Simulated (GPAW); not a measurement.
**Optical response of Nb3Si**

Aim: the dielectric function of Nb3Si, and the optical constants that follow from it.

Main program and level: GPAW 26.7.0; DFT, PBE, plane-wave PAW (GPAW data sets), scalar-relativistic, RPA, optical limit.

### 1. The structure

It takes space group Pm-3m (No. 221, cubic). The conventional cell has a = 4.220 Å, b = 4.220 Å, c = 4.220 Å, α = 90.00°, β = 90.00°, γ = 90.00°. Nearest to Nb lie 8 Nb at 2.98 Å and 4 Si at 2.98 Å. Si has 12 Nb at 2.98 Å nearest. Farther neighbours are not listed.

Coordinates:

```cif
data_structure
_symmetry_space_group_name_H-M 'P 1'
_symmetry_Int_Tables_number 1
_cell_length_a 4.2200
_cell_length_b 4.2200
_cell_length_c 4.2200
_cell_angle_alpha 90.000
_cell_angle_beta 90.000
_cell_angle_gamma 90.000
_cell_volume 75.15
loop_
_atom_site_label
_atom_site_type_symbol
_atom_site_fract_x
_atom_site_fract_y
_atom_site_fract_z
_atom_site_occupancy
Nb1 Nb 0.50000 0.50000 0.00000 1
Nb2 Nb 0.50000 0.00000 0.50000 1
Nb3 Nb 0.00000 0.50000 0.50000 1
Si4 Si 0.00000 0.00000 0.00000 1
```

### 2. Ground state

First the ground state: is it a metal or has it a gap?

This step: DFT, PBE, plane-wave PAW (GPAW data sets), scalar-relativistic, ground state (GPAW 26.7.0).

Input file gs.py:

```python
from ase import Atoms
from ase.dft.bandgap import bandgap
from gpaw import GPAW, PW, FermiDirac

atoms = Atoms(['Nb', 'Nb', 'Nb', 'Si'],
              cell=[[4.22000000, 0.00000000, 0.00000000],
                    [0.00000000, 4.22000000, 0.00000000],
                    [0.00000000, 0.00000000, 4.22000000]],
              scaled_positions=[[0.50000000, 0.50000000, 0.00000000],
                                [0.50000000, 0.00000000, 0.50000000],
                                [0.00000000, 0.50000000, 0.50000000],
                                [0.00000000, 0.00000000, 0.00000000]],
              pbc=[True, True, True])
atoms.calc = GPAW(mode=PW(450), xc='PBE', kpts={'size': (5, 5, 5), 'gamma': True},
                  occupations=FermiDirac(0.05), maxiter=150, txt='gs.txt')
print('energy (eV)', atoms.get_potential_energy())
print('Fermi level (eV)', atoms.calc.get_fermi_level())
print('valence electrons', atoms.calc.get_number_of_electrons())
print('gap (eV)', bandgap(atoms.calc, output=None)[0])
print('direct gap (eV)', bandgap(atoms.calc, direct=True, output=None)[0])
atoms.calc.write('gs.gpw')
```

On the command line:

```
$ OMP_NUM_THREADS=1 python gs.py
```

Numbers of over 12 decimals in the logs are rounded to 6 here.

What it wrote:

```text
__  _  _
 | _ |_)|_||  |
 |__||  | ||/\| - 26.7.0

Versions:
  Python: 3.12.14
  ASE:    3.29.0
  Numpy:  2.5.5
  Scipy:  1.18.1
  Libxc:  7.0.0

Input parameters:
  mode=PW(ecut=450.000000),
  kpts=MonkhorstPack(size=(5, 5, 5), gamma=True),
  maxiter=150,
  occupations=Occupations(name='fermi-dirac', width=0.05, fixmagmom=False),
  xc=XC(name='PBE')

Diagonalizing LCAO Hamiltonian
Converting LCAO to pw mode
    .---------.
   /|         |
  / |         |
 *  |         |
 | Nb         |
 |  .---------.
 | /  Nbb    /
 |/         /
 Si--------*

Atoms  # Å, Bohr magnetons
|   | symbol |        x |        y |        z |    initial magnetic moments |
| 0 |     Nb | 2.110000 | 2.110000 | 0.000000 | ( 0.0000,  0.0000,  0.0000) |
| 1 |     Nb | 2.110000 | 0.000000 | 2.110000 | ( 0.0000,  0.0000,  0.0000) |
| 2 |     Nb | 0.000000 | 2.110000 | 2.110000 | ( 0.0000,  0.0000,  0.0000) |
| 3 |     Si | 0.000000 | 0.000000 | 0.000000 | ( 0.0000,  0.0000,  0.0000) |

Unit cell  # Å
| periodic |        x |        y |        z |  lengths |    angles |
|      yes | 4.220000 | 0.000000 | 0.000000 | 4.220000 | 90.000000 |
|      yes | 0.000000 | 4.220000 | 0.000000 | 4.220000 | 90.000000 |
|      yes | 0.000000 | 0.000000 | 4.220000 | 4.220000 | 90.000000 |

Number of symmetries: 48
Symmetry operations  # r_c * U_cc + t_c -> r_c
|    | kind |            matrix            |
|  0 |  E   |  1, 0, 0,  0, 1, 0,  0, 0, 1 |
|  1 |  σ   |  1, 0, 0,  0, 1, 0,  0, 0,-1 |
|  2 |  σ   |  1, 0, 0,  0, 0, 1,  0, 1, 0 |
|  3 |  C4  |  1, 0, 0,  0, 0, 1,  0,-1, 0 |
|  4 |  C4  |  1, 0, 0,  0, 0,-1,  0, 1, 0 |
|  5 |  σ   |  1, 0, 0,  0, 0,-1,  0,-1, 0 |
|  6 |  σ   |  1, 0, 0,  0,-1, 0,  0, 0, 1 |
|  7 |  C2  |  1, 0, 0,  0,-1, 0,  0, 0,-1 |
|  8 |  σ   |  0, 1, 0,  1, 0, 0,  0, 0, 1 |
|  9 |  C2  |  0, 1, 0,  1, 0, 0,  0, 0,-1 |
| 10 |  C3  |  0, 1, 0,  0, 0, 1,  1, 0, 0 |
| 11 |  S6  |  0, 1, 0,  0, 0, 1, -1, 0, 0 |
| 12 |  S6  |  0, 1, 0,  0, 0,-1,  1, 0, 0 |
| 13 |  C3  |  0, 1, 0,  0, 0,-1, -1, 0, 0 |
| 14 |  C4  |  0, 1, 0, -1, 0, 0,  0, 0, 1 |
| 15 |  S4  |  0, 1, 0, -1, 0, 0,  0, 0,-1 |
| 16 |  C3  |  0, 0, 1,  1, 0, 0,  0, 1, 0 |
| 17 |  S6  |  0, 0, 1,  1, 0, 0,  0,-1, 0 |
| 18 |  σ   |  0, 0, 1,  0, 1, 0,  1, 0, 0 |
| 19 |  C4  |  0, 0, 1,  0, 1, 0, -1, 0, 0 |
| 20 |  C2  |  0, 0, 1,  0,-1, 0,  1, 0, 0 |
| 21 |  S4  |  0, 0, 1,  0,-1, 0, -1, 0, 0 |
| 22 |  S6  |  0, 0, 1, -1, 0, 0,  0, 1, 0 |
| 23 |  C3  |  0, 0, 1, -1, 0, 0,  0,-1, 0 |
| 24 |  S6  |  0, 0,-1,  1, 0, 0,  0, 1, 0 |
| 25 |  C3  |  0, 0,-1,  1, 0, 0,  0,-1, 0 |
| 26 |  C4  |  0, 0,-1,  0, 1, 0,  1, 0, 0 |
| 27 |  σ   |  0, 0,-1,  0, 1, 0, -1, 0, 0 |
| 28 |  S4  |  0, 0,-1,  0,-1, 0,  1, 0, 0 |
| 29 |  C2  |  0, 0,-1,  0,-1, 0, -1, 0, 0 |
| 30 |  C3  |  0, 0,-1, -1, 0, 0,  0, 1, 0 |
| 31 |  S6  |  0, 0,-1, -1, 0, 0,  0,-1, 0 |
| 32 |  C4  |  0,-1, 0,  1, 0, 0,  0, 0, 1 |
| 33 |  S4  |  0,-1, 0,  1, 0, 0,  0, 0,-1 |
| 34 |  S6  |  0,-1, 0,  0, 0, 1,  1, 0, 0 |
| 35 |  C3  |  0,-1, 0,  0, 0, 1, -1, 0, 0 |
| 36 |  C3  |  0,-1, 0,  0, 0,-1,  1, 0, 0 |
| 37 |  S6  |  0,-1, 0,  0, 0,-1, -1, 0, 0 |
| 38 |  σ   |  0,-1, 0, -1, 0, 0,  0, 0, 1 |
| 39 |  C2  |  0,-1, 0, -1, 0, 0,  0, 0,-1 |
| 40 |  σ   | -1, 0, 0,  0, 1, 0,  0, 0, 1 |
| 41 |  C2  | -1, 0, 0,  0, 1, 0,  0, 0,-1 |
| 42 |  C2  | -1, 0, 0,  0, 0, 1,  0, 1, 0 |
| 43 |  S4  | -1, 0, 0,  0, 0, 1,  0,-1, 0 |
| 44 |  S4  | -1, 0, 0,  0, 0,-1,  0, 1, 0 |
| 45 |  C2  | -1, 0, 0,  0, 0,-1,  0,-1, 0 |
| 46 |  C2  | -1, 0, 0,  0,-1, 0,  0, 0, 1 |
| 47 |  i   | -1, 0, 0,  0,-1, 0,  0, 0,-1 |

BZ-sampling:
  Number of BZ points: 125
  Number of IBZ points: 10

  Monkhorst-Pack size: [5, 5, 5]
  Monkhorst-Pack shift: [0, 0, 0]

K-points  # in reciprocal-cell coordinates
|   |                                coordinates |     weight |
| 0 | (  0.00000000,   0.00000000,   0.00000000) | 0.00800000 |
| 1 | (  0.20000000,   0.00000000,   0.00000000) | 0.04800000 |
| 2 | (  0.20000000,   0.20000000,   0.00000000) | 0.09600000 |
| 3 | (  0.20000000,   0.20000000,   0.20000000) | 0.06400000 |
| 4 | (  0.40000000,   0.00000000,   0.00000000) | 0.04800000 |
| 5 | (  0.40000000,   0.20000000,   0.00000000) | 0.19200000 |
| 6 | (  0.40000000,   0.20000000,   0.20000000) | 0.19200000 |
| 7 | (  0.40000000,   0.40000000,   0.00000000) | 0.09600000 |
| 8 | (  0.40000000,   0.40000000,   0.20000000) | 0.19200000 |
| 9 | (  0.40000000,   0.40000000,   0.40000000) | 0.06400000 |

Plane wave coefficients: 1647
Cutoff: 450.000000 eV

Spin-components: 1 (collinear spins)
Bands:           30
Projectors:      23
Spin-degeneracy: 2
Datatype:        complex128

Parallelization:
  kpt:    1
  domain: 1
  band:   1

Density:
  Valence electrons: 43.0
  Components: 1
  Grid points: [21 21 21]
  Charge: 0.0  # |e|

Potential:
  Grid points: [21 21 21]

species:
  Nb:
    name:    Niobium
    id:
    Z:       41.0
    valence: 13
    core:    28
    charge:  0.0  # [|e|]
    compensation charges:
      type: gauss
      rc: 0.40  # [Å]
      lmax: 2
    cutoffs:
      filter: 2.35  # [Å]
      core: 1.51  # [Å]
    projectors
    | kind |    occ | energy [eV] | rcut [Å] |
    |   4s |  2.000 |     -58.361 |    1.323 |
    |   5s |  1.000 |      -3.980 |    1.323 |
    |   4p |  6.000 |     -34.526 |    1.323 |
    |   5p |  0.000 |      -1.111 |    1.323 |
    |   4d |  4.000 |      -3.041 |    1.244 |
    |    d |        |      24.171 |    1.244 |

    Using partial waves for Nb as LCAO basis

  Si:
    name:    Silicon
    id:
    Z:       14.0
    valence: 4
    core:    10
    charge:  0.0  # [|e|]
    compensation charges:
      type: gauss
      rc: 0.33  # [Å]
      lmax: 2
    cutoffs:
      filter: 1.86  # [Å]
      core: 2.06  # [Å]
    projectors
    | kind |    occ | energy [eV] | rcut [Å] |
    |   3s |  2.000 |     -10.812 |    1.058 |
    |   3p |  2.000 |      -4.081 |    1.058 |
    |    s |        |      16.399 |    1.058 |
    |    p |        |      23.130 |    1.058 |
    |    d |        |       0.000 |    1.058 |

    Using partial waves for Si as LCAO basis

Reference energy: -319604.787618  # eV

eigensolver:
  PPCG
  Converge bands: occupied
  niter=2

density mixing:
  MSR1-Mixer
  Pratt-step length: 0.05
  Maximum mixing coefficient: 0.75
  Old densities: 10
  SVD Regularization: 0.005
  Good broyden scale: 1.0
  Trust region scale: 1.0
  Backstep threshold: 4.0
  History deletion threshold: 6.0
  Fourier metric: weight=20.0, sigma=0.015

occupation numbers:
  Fermi-Dirac:
    width: 0.0500  # eV

poisson solver:
  ecut: 3600.000000  # eV

xc functional:
  name: PBE with 2 nearest neighbor stencil

convergence criteria:
- Maximum [total energy] change in last 3 cyles: 0.0005 eV / valence electron
- Maximum integral of absolute [dens]ity change: 0.0001 electrons / valence electron
- Maximum integral of absolute [eigenst]ate change: 4e-08 eV^2 / valence electron
maximum number of iterations: 150

SCF iterations
|iter     |      energy | eigst |  dens |
|iter:   1||  -39.382934 | +0.13 |       |
|iter:   2||  -38.915529 | -1.86 | -0.97 |
|iter:   3||  -37.122325 | -0.38 | -1.01 |
|iter:   4||  -37.079669 | -1.74 | -1.69 |
|iter:   5||  -37.073393 | -2.65 | -1.97 |
|iter:   6||  -37.073884c| -3.82 | -2.36 |
|iter:   7||  -37.073863c| -5.23 | -3.48 |
|iter:   8||  -37.073870c| -6.52 | -4.00c|
|iter:   9||  -37.073869c| -7.58c| -4.99c|

Converged in 9 steps
SCF loop duration: 7.492 s (0.832 s/step)
Energy contributions relative to reference atoms: (reference = -319604.787618)

Energy contributions:
  Kinetic:         -24.004628
  Coulomb:           6.234765
  Zero:             -0.105592
  External:          0.000000
  Xc:              -19.183389
  Entropy:          -0.030051
  Spinorbit:         0.000000
  ----------------------------
  Free energy:     -37.088894
  Extrapolated:    -37.073869

dipole moment: (-24.596396, -24.596396, -24.596396)  # |e|*Ang

Fermi level: 9.781
Eigenvalues  # (at kpt = [0.000, 0.000, 0.000])
| band index |      eig [eV] | occ [0-2] |
|          0 |       -44.965 |     2.000 |
|        ... |               |           |
|         14 |         7.094 |     2.000 |
|         15 |         7.094 |     2.000 |
|         16 |         7.437 |     2.000 |
|         17 |         7.437 |     2.000 |
|         18 |         7.437 |     2.000 |
|         19 |         9.456 |     1.997 |
|         20 |         9.456 |     1.997 |
|         21 |         9.456 |     1.997 |
|         22 |        11.257 |     0.000 |
|         23 |        11.257 |     0.000 |
|         24 |        11.257 |     0.000 |
|         25 |        13.267 |     0.000 |
|         26 |        13.267 |     0.000 |
|         27 |        13.277 |     0.000 |
|         28 |        14.363 |     0.000 |
|         29 |        15.045 |     0.000 |

No gap
No difference between direct/indirect transitions

--- standard output ---
energy (eV) -37.073869
Fermi level (eV) 9.781187
valence electrons 43.0
gap (eV) 0.0
direct gap (eV) 0.0
```

Run time: 9.1 s. Hardware: 1 thread of Arm Neoverse V2, shared host; peak memory 0.15 GiB.

This step gave:

* energy: -37.07 eV
* Fermi energy: 9.781 eV
* electrons: 43

There are states at the Fermi level within the smearing, so the occupations stay smeared and the carriers get a Drude term.

### 3. Bands for the response

The response needs many more empty bands than the density does.

This step: DFT, PBE, plane-wave PAW (GPAW data sets), scalar-relativistic, bands at fixed density (GPAW 26.7.0).

Input file nscf.py:

```python
from ase.dft.bandgap import bandgap
from gpaw import GPAW, FermiDirac

calc = GPAW('gs.gpw').fixed_density(kpts={'size': (8, 8, 8), 'gamma': True}, nbands=65, convergence={'bands': 59},
                                    occupations=FermiDirac(0.05), txt='nscf.txt')
print('gap (eV)', bandgap(calc, output=None)[0])
print('direct gap (eV)', bandgap(calc, direct=True, output=None)[0])
print('top band over the Fermi level (eV)', min(calc.get_eigenvalues(kpt=k)[58] for k in range(len(calc.get_ibz_k_points()))) - calc.get_fermi_level())
calc.write('full.gpw', mode='all')
```

On the command line:

```
$ OMP_NUM_THREADS=1 python nscf.py
```

What it wrote:

```text
Diagonalizing LCAO Hamiltonian
Converting LCAO to pw mode
convergence criteria:
- Maximum integral of absolute [eigenst]ate change: 4e-08 eV^2 / valence electron
maximum number of iterations: 150

SCF iterations
|iter     |      energy | eigst |  dens |
|iter:   1||             | +2.89 |       |
|iter:   2||             | +1.74 |       |
|iter:   3||             | +0.43 |       |
|iter:   4||             | -0.72 |       |
|iter:   5||             | -1.66 |       |
|iter:   6||             | -2.53 |       |
|iter:   7||             | -3.40 |       |
|iter:   8||             | -4.25 |       |
|iter:   9||             | -5.09 |       |
|iter:  10||             | -5.91 |       |
|iter:  11||             | -6.68 |       |
|iter:  12||             | -7.13 |       |
|iter:  13||             | -7.54c|       |
SCF steps: 13
  __  _  _
 | _ |_)|_||  |
 |__||  | ||/\| - 26.7.0

Versions:
  Python: 3.12.14
  ASE:    3.29.0
  Numpy:  2.5.5
  Scipy:  1.18.1
  Libxc:  7.0.0

Input parameters:
  mode=PW(ecut=450.000000),
  convergence={'bands': 59},
  gpts=array([21, 21, 21]),
  kpts=MonkhorstPack(size=(8, 8, 8), gamma=True),
  maxiter=150,
  nbands=65,
  occupations=Occupations(name='fermi-dirac', width=0.05, fixmagmom=False),
  parallel={},
  xc=XC(name='PBE')

--- standard output ---
gap (eV) 0.0
direct gap (eV) 0.0
top band over the Fermi level (eV) 24.397733
```

The job ended after 73 s (1 thread; peak memory 0.23 GiB).

(Continued in part 2 of 2.)

[Machine, clock and banner lines and Python warnings are left out of the logs.]

[Logs are printed without paths, hosts, clocks, repeated set-up lines and the standing remarks that a program may print on its own settings, such as how far it seeks lower states.]

[Hosts, paths, dates, database ids (printed as entryN), source tags and the programs' standing remarks are cut or masked in the printed files.]
